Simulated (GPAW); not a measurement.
Consider AgCl (Pm-3m).

```xyz
2
Lattice="3.4340 0.0000 0.0000 0.0000 3.4340 0.0000 0.0000 0.0000 3.4340" Properties=species:S:1:pos:R:3 pbc="T T T"
Ag    0.0000    0.0000    0.0000
Cl    1.7170    1.7170    1.7170
```

Absorber: atom 2, with 8 Ag at 2.97 Å (cubic, site symmetry m-3m). Method: GPAW, LDA, excited-electron core hole (neutral cell), 16-atom cell with 6.9 Å between holes, 5×5×5 k points, dipole transitions, Gaussian full width 0.9 eV up to 4 eV, rising linearly to 3.5 eV at 25 eV.

Question: Where do the maxima of the Cl K edge fall?

Main maxima up to 24 eV above the zero (height): 1.0 eV (2.14), 4.5 eV (1.49), 6.3 eV (1.20), 8.5 eV (1.08), 12.3 eV (0.77) and 18.5 eV (1.60). A K edge sees empty p states on the absorber. The total-energy difference is 2824.80 eV. One term is added: -17.80 eV, since the hole is spin-paired here and a spin-polarised one costs that much less in the free atom (computed apart). The photon energy is then 2807.00 eV. The functional leaves an error in such absolute values: in the free atom LDA prices this hole 9.7 eV below PBE (computed apart), and PBE is itself good to a few eV.

The Cl K spectrum (energy from the lowest empty level; intensity scaled to a mean of 1 over the first 20 eV):

```
E (eV)  intensity
 -2.00       0.00
 -1.25       0.00
 -0.50       0.07
  0.25       0.74
  1.00       2.14
  1.75       0.98
  2.50       0.30
  3.25       0.42
  4.00       1.18
  4.75       1.40
  5.50       1.08
  6.25       1.20
  7.00       0.88
  7.75       0.81
  8.50       1.08
  9.25       0.88
 10.00       0.70
 10.75       0.71
 11.50       0.74
 12.25       0.77
 13.00       0.73
 13.75       0.63
 14.50       0.61
 15.25       0.73
 16.00       0.95
 16.75       1.22
 17.50       1.46
 18.25       1.59
 19.00       1.57
 19.75       1.49
 20.50       1.42
 21.25       1.39
 22.00       1.38
 22.75       1.35
 23.50       1.25
 24.25       1.12
 25.00       0.98
 25.75       0.89
 26.50       0.86
 27.25       0.87
 28.00       0.89
 28.75       0.91
 29.50       0.93
 30.25       0.96
 31.00       1.00
 31.75       1.01
```

The unit cell's mesh shows no gap over 0.35 eV. That is right for a metallic compound; for a small-gap or correlated insulator it would be the fault of the functional or of the assumed magnetic order, and the hole would be screened too well. Lifetime broadening is put in by hand, and intensities beyond about 20 eV depend on it and on the partial waves. The structure is a computed Materials Project entry and may be a hypothetical form.

What the underlying runs cost (GPAW, LDA, AgCl, cutoff 430 eV), all on 4 MPI ranks of Arm Neoverse V2, shared host:

| run | atoms | k-mesh | spectrum's k-mesh | empty bands | core hole | wall time |
| --- | --- | --- | --- | --- | --- | --- |
| SCF | 2 | 7×7×7 | – | – | – | 3.2 s |
| core-level spectrum | 16 | 4×4×4 | 5×5×5 | 195 | XCH | 6.8 min |

[Banner, clock and machine lines of the logs are left out without a mark of their own.]

[Logs are printed without paths, hosts, clocks, repeated set-up lines and the standing remarks that a program may print on its own settings, such as how far it seeks lower states.]

[Hosts, paths, dates, database ids (printed as entryN), source tags and the programs' standing remarks are cut or masked in the printed files.]

[Lists of maxima count a maximum above −3 eV only where it reaches 4 % of the highest in the window and stands out from its surroundings by 2 % of it (1.5 % where it reaches 55 %); shoulders and weaker maxima are passed over, and of the rest the first, up to two pre-edge ones and the few strongest are named.]
